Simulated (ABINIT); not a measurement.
# CsCdF3 (Pm-3m): a self-consistent loop beyond G0W0, cycle by cycle, part 3 of 3

Wanted: G0W0 and self-consistent gaps of CsCdF3 (Pm-3m), with the cost of the cycles.

ABINIT 10.8.3; LDA and many-body steps on it, plane waves. Known limits of the many-body steps: not at the basis limit; d shell near the gap, gap tends to lie low; no spin-orbit coupling; coarse k mesh.

So far. Step 10 (evGW, cycle 1): Against G0W0 in ABINIT (2×2×2 mesh, 84 bands, screening to 106.1 eV, Godby-Needs plasmon pole), the gap moves by +1.310 eV. Step 13 (evGW, cycle 2): Against the cycle before, the gap moves by +0.135 eV.

### 15. Screening, 2×2×2 mesh, 84 bands, screening to 106.1 eV

This step: RPA screening on LDA from quasiparticle energies, plane waves, norm-conserving pseudopotentials.

run.abi reads:

```
acell 3*1.0 Angstrom
rprim 
  4.486810680000 0.000000000000 0.000000000000
  0.000000000000 4.486810680000 0.000000000000
  0.000000000000 0.000000000000 4.486810680000
ntypat 3
znucl 55 48 9
natom 5
typat 1 2 3 3 3
xred 
  0.000000000000 0.000000000000 0.000000000000
  0.500000000000 0.500000000000 0.500000000000
  0.000000000000 0.500000000000 0.500000000000
  0.500000000000 0.000000000000 0.500000000000
  0.500000000000 0.500000000000 0.000000000000
pp_dirpath "pseudos"
pseudos "Cs.upf, Cd.upf, F.upf"
ecut 47
ngkpt 2 2 2
nshiftk 1
shiftk 0 0 0
kptopt 1
chksymbreak 0
istwfk *1
occopt 1
irdwfk 1
optdriver 3
nband 84
ecuteps 3.9
inclvkb 2
awtr 1
symchi 1
irdqps 1
gwcalctyp 10
nqptdm 3
qptdm 
  0.5000000000 0.0000000000 0.0000000000
  0.5000000000 0.5000000000 0.0000000000
  0.5000000000 0.5000000000 0.5000000000
indata_prefix "in"
outdata_prefix "out"
tmpdata_prefix "tmp"
```

mrgscr.stdin reads:

```
2
merged
q0_SCR
out_SCR
1
```

On the command line:

```sh
$ OMP_NUM_THREADS=1 mpirun -n 8 abinit run.abi > log; mrgscr < mrgscr.stdin
```

Numbers of over 12 decimals in the logs are rounded to 6 here.

What it wrote:

```text
.Version 10.8.3 of ABINIT. v10.8.2 released Aug 2026.

 Symmetries : space group Pm -3 m (#221); Bravais cP (primitive cubic)
[... echo of the input left out ...]
== DATASET  1 ==================================================================
-   mpi_nproc: 8, omp_nthreads: 1 (-1 if OMP is not activated)

--- !DatasetInfo
iteration_state: {dtset: 1, }
dimensions: {natom: 5, nkpt: 4, mband: 84, nsppol: 1, nspinor: 1, nspden: 1, mpw: 9448, }
cutoff_energies: {ecut:  47.0, pawecutdg:  -1.0, }
[...]
q-point number  1        q = ( 0.500000, 0.000000, 0.000000) [r.l.u.]
--------------------------------------------------------------------------------
[... chi0 elements left out ...]
  Average fulfillment of the sum rule on Im[epsilon] for q-point    2 :     50.28  [%]

--------------------------------------------------------------------------------
  q-point number  2        q = ( 0.500000, 0.500000, 0.000000) [r.l.u.]
--------------------------------------------------------------------------------
[... chi0 elements left out ...]
  Average fulfillment of the sum rule on Im[epsilon] for q-point    3 :     47.14  [%]

 [... 1 further q-points ...]
```

Run time: 4.9 s. Hardware: 8 MPI ranks of Arm Neoverse V2, shared host; peak memory 1.1 GiB.

This step gave:

- plasma frequency: 27.63 eV
- plane waves in the screening matrix: 251

This screening reads the quasiparticle levels of the cycle before.

### 16. evGW, cycle 3

This step: evGW on LDA, plane waves, norm-conserving pseudopotentials.

Changes to run.abi since step 15:

```diff
@@ -26,12 +26,10 @@
 irdwfk 1
-optdriver 3
+optdriver 4
 nband 84
-ecuteps 3.9
-inclvkb 2
-awtr 1
-symchi 1
-irdqps 1
 gwcalctyp 10
-nqptdm 3
-qptdm 
+ecutsigx 47
+symsigma 1
+nkptgw 4
+kptgw 
+  0.0000000000 0.0000000000 0.0000000000
   0.5000000000 0.0000000000 0.0000000000
@@ -39,2 +37,11 @@
   0.5000000000 0.5000000000 0.5000000000
+bdgw 
+  9 45
+  9 45
+  9 45
+  9 45
+ecuteps 3.9
+irdscr 1
+ppmodel 1
+irdqps 1
 indata_prefix "in"
```

On the command line:

```sh
$ OMP_NUM_THREADS=1 mpirun -n 8 abinit run.abi > log
```

What it wrote:

```text
.Version 10.8.3 of ABINIT. v10.8.2 released Aug 2026.

 Symmetries : space group Pm -3 m (#221); Bravais cP (primitive cubic)
[... echo of the input left out ...]
== DATASET  1 ==================================================================
-   mpi_nproc: 8, omp_nthreads: 1 (-1 if OMP is not activated)

--- !DatasetInfo
iteration_state: {dtset: 1, }
dimensions: {natom: 5, nkpt: 4, mband: 84, nsppol: 1, nspinor: 1, nspden: 1, mpw: 9448, }
cutoff_energies: {ecut:  47.0, pawecutdg:  -1.0, }
[...]
.  kptgw no:  2; Maximum DeltaE = (   0.009  -0.001) for band index: 34
.  kptgw no:  3; Maximum DeltaE = (   0.004  -0.006) for band index: 37
.  kptgw no:  4; Maximum DeltaE = (   0.008  -0.003) for band index: 35

== END DATASET(S) ==============================================================
================================================================================

 -outvars: echo values of variables after computation  --------
           etotal      0.0000000000E+00
            nband          84
             nkpt           4
          spgroup         221
 [... the other variables as echoed above ...]

 Calculation completed.
```

Wall time 31 s (8 MPI ranks); peak memory 5.2 GiB; 4.2 min of CPU time.

This step gave:

```
quasiparticle gap on the mesh                         : 7.8 eV
gap of the density functional on the mesh             : 3.083 eV
k of the valence top                                  : 0.5, 0.5, 0
k of the conduction bottom                            : 0, 0, 0
least direct quasiparticle gap on the computed points : 9.273 eV
```

Against the cycle before, the gap moves by +0.020 eV.

### 17. Screening, 2×2×2 mesh, 84 bands, screening to 106.1 eV

This step: RPA screening on LDA, plane waves, norm-conserving pseudopotentials.

Changes to run.abi since step 16:

```diff
@@ -26,22 +26,13 @@
 irdwfk 1
-optdriver 4
+optdriver 3
 nband 84
+ecuteps 3.9
+inclvkb 2
+awtr 1
+symchi 1
 gwcalctyp 10
-ecutsigx 47
-symsigma 1
-nkptgw 4
-kptgw 
-  0.0000000000 0.0000000000 0.0000000000
-  0.5000000000 0.0000000000 0.0000000000
-  0.5000000000 0.5000000000 0.0000000000
-  0.5000000000 0.5000000000 0.5000000000
-bdgw 
-  9 45
-  9 45
-  9 45
-  9 45
-ecuteps 3.9
-irdscr 1
-ppmodel 1
-irdqps 1
+mbpt_sciss 5.018 eV
+nqptdm 1
+qptdm 
+  0 0 0
 indata_prefix "in"
```

What it wrote:

```text
.Version 10.8.3 of ABINIT. v10.8.2 released Aug 2026.

 Symmetries : space group Pm -3 m (#221); Bravais cP (primitive cubic)
[... echo of the input left out ...]
== DATASET  1 ==================================================================
-   mpi_nproc: 8, omp_nthreads: 1 (-1 if OMP is not activated)

--- !DatasetInfo
iteration_state: {dtset: 1, }
dimensions: {natom: 5, nkpt: 4, mband: 84, nsppol: 1, nspinor: 1, nspden: 1, mpw: 9448, }
cutoff_energies: {ecut:  47.0, pawecutdg:  -1.0, }
[...]
[... chi0 elements left out ...]
 For q-point:  0.000010 0.000020 0.000030
  dielectric constant =   2.1714
  dielectric constant without local fields =   2.3101

  Average fulfillment of the sum rule on Im[epsilon] for q-point    1 :     40.69  [%]
[... wings left out ...]
== END DATASET(S) ==============================================================
================================================================================

 -outvars: echo values of variables after computation  --------
           etotal      0.0000000000E+00
            nband          84
             nkpt           4
          spgroup         221
 [... the other variables as echoed above ...]

 Calculation completed.
```

Run time: 9.2 s. Hardware: 8 MPI ranks; peak memory 2 GiB; 73 s of CPU time.

This step gave:

```yaml
eps_infinity_with_local_fields_on_this_mesh_along_the_program_s_q_direction: 2.171
the_same_without_local_fields: 2.310
plasma_frequency: 27.63 eV
plane_waves_in_the_screening_matrix: 251
```

This screening uses the functional's bands under a rigid shift, the mean opening of the cycle before.

### 18. Screening, 2×2×2 mesh, 84 bands, screening to 106.1 eV

This step: RPA screening on LDA from quasiparticle energies, plane waves, norm-conserving pseudopotentials.

Changes to run.abi since step 17:

```diff
@@ -32,7 +32,9 @@
 symchi 1
+irdqps 1
 gwcalctyp 10
-mbpt_sciss 5.018 eV
-nqptdm 1
+nqptdm 3
 qptdm 
-  0 0 0
+  0.5000000000 0.0000000000 0.0000000000
+  0.5000000000 0.5000000000 0.0000000000
+  0.5000000000 0.5000000000 0.5000000000
 indata_prefix "in"
```

mrgscr.stdin is that of step 15.

On the command line:

```sh
$ OMP_NUM_THREADS=1 mpirun -n 8 abinit run.abi > log; mrgscr < mrgscr.stdin
```

What it wrote:

```text
.Version 10.8.3 of ABINIT. v10.8.2 released Aug 2026.

 Symmetries : space group Pm -3 m (#221); Bravais cP (primitive cubic)
[... echo of the input left out ...]
== DATASET  1 ==================================================================
-   mpi_nproc: 8, omp_nthreads: 1 (-1 if OMP is not activated)

--- !DatasetInfo
iteration_state: {dtset: 1, }
dimensions: {natom: 5, nkpt: 4, mband: 84, nsppol: 1, nspinor: 1, nspden: 1, mpw: 9448, }
cutoff_energies: {ecut:  47.0, pawecutdg:  -1.0, }
[...]
q-point number  1        q = ( 0.500000, 0.000000, 0.000000) [r.l.u.]
--------------------------------------------------------------------------------
[... chi0 elements left out ...]
  Average fulfillment of the sum rule on Im[epsilon] for q-point    2 :     50.32  [%]

--------------------------------------------------------------------------------
  q-point number  2        q = ( 0.500000, 0.500000, 0.000000) [r.l.u.]
--------------------------------------------------------------------------------
[... chi0 elements left out ...]
  Average fulfillment of the sum rule on Im[epsilon] for q-point    3 :     47.17  [%]

 [... 1 further q-points ...]
```

Wall time 5.2 s (8 MPI ranks); peak memory 1.1 GiB.

This step gave:

| Property | Result |
| --- | --- |
| plasma frequency | 27.63 eV |
| plane waves in the screening matrix | 251 |

This screening reads the quasiparticle levels of the cycle before.

### 19. evGW, cycle 4

This step: evGW on LDA, plane waves, norm-conserving pseudopotentials.

Changes to run.abi since step 18:

```diff
@@ -26,12 +26,10 @@
 irdwfk 1
-optdriver 3
+optdriver 4
 nband 84
-ecuteps 3.9
-inclvkb 2
-awtr 1
-symchi 1
-irdqps 1
 gwcalctyp 10
-nqptdm 3
-qptdm 
+ecutsigx 47
+symsigma 1
+nkptgw 4
+kptgw 
+  0.0000000000 0.0000000000 0.0000000000
   0.5000000000 0.0000000000 0.0000000000
@@ -39,2 +37,11 @@
   0.5000000000 0.5000000000 0.5000000000
+bdgw 
+  9 45
+  9 45
+  9 45
+  9 45
+ecuteps 3.9
+irdscr 1
+ppmodel 1
+irdqps 1
 indata_prefix "in"
```

On the command line:

```sh
$ OMP_NUM_THREADS=1 mpirun -n 8 abinit run.abi > log
```

What it wrote:

```text
.Version 10.8.3 of ABINIT. v10.8.2 released Aug 2026.

 Symmetries : space group Pm -3 m (#221); Bravais cP (primitive cubic)
[... echo of the input left out ...]
== DATASET  1 ==================================================================
-   mpi_nproc: 8, omp_nthreads: 1 (-1 if OMP is not activated)

--- !DatasetInfo
iteration_state: {dtset: 1, }
dimensions: {natom: 5, nkpt: 4, mband: 84, nsppol: 1, nspinor: 1, nspden: 1, mpw: 9448, }
cutoff_energies: {ecut:  47.0, pawecutdg:  -1.0, }
[...]
.  kptgw no:  2; Maximum DeltaE = (   0.001  -0.000) for band index: 33
.  kptgw no:  3; Maximum DeltaE = (   0.000  -0.006) for band index: 37
.  kptgw no:  4; Maximum DeltaE = (   0.001   0.000) for band index: 31

== END DATASET(S) ==============================================================
================================================================================

 -outvars: echo values of variables after computation  --------
           etotal      0.0000000000E+00
            nband          84
             nkpt           4
          spgroup         221
 [... the other variables as echoed above ...]

 Calculation completed.
```

Elapsed: 31 s, on 8 MPI ranks; peak memory 5.2 GiB; 4.2 min of CPU time.

This step gave:

| Property | Result |
| --- | --- |
| quasiparticle gap on the mesh | 7.802 eV |
| gap of the density functional on the mesh | 3.083 eV |
| k of the valence top | 0.5, 0.5, 0 |
| k of the conduction bottom | 0, 0, 0 |
| least direct quasiparticle gap on the computed points | 9.275 eV |

Against the cycle before, the gap moves by +0.002 eV.

### 20. Side by side

Times are wall times on 8 MPI ranks of Arm Neoverse V2, shared host, good to a factor of about two. A run's time includes the screening step that it read.

| run | mesh | bands | screening cutoff (eV) | DFT gap (eV) | gap on the mesh (eV) | direct (eV) | ε∞ used | time |
| --- | --- | --- | --- | --- | --- | --- | --- | --- |
| G0W0 | 2×2×2 | 84 | 106.1 | 3.083 | 6.335 | 7.631 | 2.70 | 16 s |
| evGW0, cycle 1 | 2×2×2 | 84 | 106.1 | 3.083 | 6.944 | 8.324 | 2.70 | 42 s |
| evGW0, cycle 2 | 2×2×2 | 84 | 106.1 | 3.083 | 6.821 | 8.192 | 2.70 | 42 s |
| evGW0, cycle 3 | 2×2×2 | 84 | 106.1 | 3.083 | 6.821 | 8.191 | 2.70 | 43 s |
| evGW, cycle 1 | 2×2×2 | 84 | 106.1 | 3.083 | 7.645 | 9.105 | 2.25 | 46 s |
| evGW, cycle 2 | 2×2×2 | 84 | 106.1 | 3.083 | 7.780 | 9.251 | 2.18 | 47 s |
| evGW, cycle 3 | 2×2×2 | 84 | 106.1 | 3.083 | 7.800 | 9.273 | 2.17 | 45 s |
| evGW, cycle 4 | 2×2×2 | 84 | 106.1 | 3.083 | 7.802 | 9.275 | 2.17 | 46 s |

### 21. Outcome

```
G0W0           : 6.335 eV
evGW0, cycle 1 : 6.944 eV
evGW0, cycle 2 : 6.821 eV
evGW0, cycle 3 : 6.821 eV
evGW, cycle 1  : 7.645 eV
evGW, cycle 2  : 7.780 eV
evGW, cycle 3  : 7.800 eV
evGW, cycle 4  : 7.802 eV
known limits   : not at the basis limit; d shell near the gap, gap tends to lie low; no spin-orbit coupling; coarse k mesh
```

What this shows: Only the bands that the input lists are updated; the others, empty or deep, keep the functional's energies or take a rigid shift. The evGW loop starts from the last levels of evGW0, so its cycles and time come on top of those. evGW0 ends at 6.82 eV, +0.49 eV from G0W0, after 3 cycles that took 93 s beside the first screening; the last moved the gap by 0.000 eV. evGW ends at 7.80 eV, +1.47 eV from G0W0, after 4 cycles that took 3 min beside the first screening; the last moved the gap by 0.002 eV. The first cycle of evGW0 takes the full correction, without the factor Z, so it overshoots the one-shot value. Bands and cutoff are finite, so the gap is not at the basis limit. The miss can reach some tenths of an eV and take either sign; the mesh is an error of its own. The 2×2×2 mesh is coarse for this cell, which bears on the long-range parts of exchange and screening. This is the ideal cubic cell; many perovskites, halides above all, are cubic only on average, and local tilts or off-centring can widen the gap. In the updated screening the q = 0 part is built from Kohn-Sham bands under a rigid shift, the other q from the quasiparticle levels. A d shell, filled or nearly so, lies near the gap. One-shot GW converges very slowly in bands there, not always from below, and on a semilocal start the gap tends to come out low; starts rich in exact exchange can overshoot instead. The many-body steps are scalar-relativistic: spin-orbit coupling is not in them.

[Paths, hosts, dates, memory and timing lines, banners, echoed tables and standing remarks are left out of the program output.]

[Logs are printed without paths, hosts, clocks, repeated set-up lines and the standing remarks that a program may print on its own settings, such as how far it seeks lower states.]

[Runs of the session that timed out or met a known fault of the program may be left out.]

[Hosts, paths, dates, database ids (printed as entryN), source tags and the programs' standing remarks are cut or masked in the printed files.]

[G0W0 gaps are taken among the corrected bands and points alone; a level outside them can change the order at an edge.]

[Where the unnamed code stands beside ABINIT at settings called matched, ABINIT's density can come from a denser mesh and the files from another edition; pairs whose starting gaps differed by over 0.03 eV were left out, so agreement reads better than it is.]
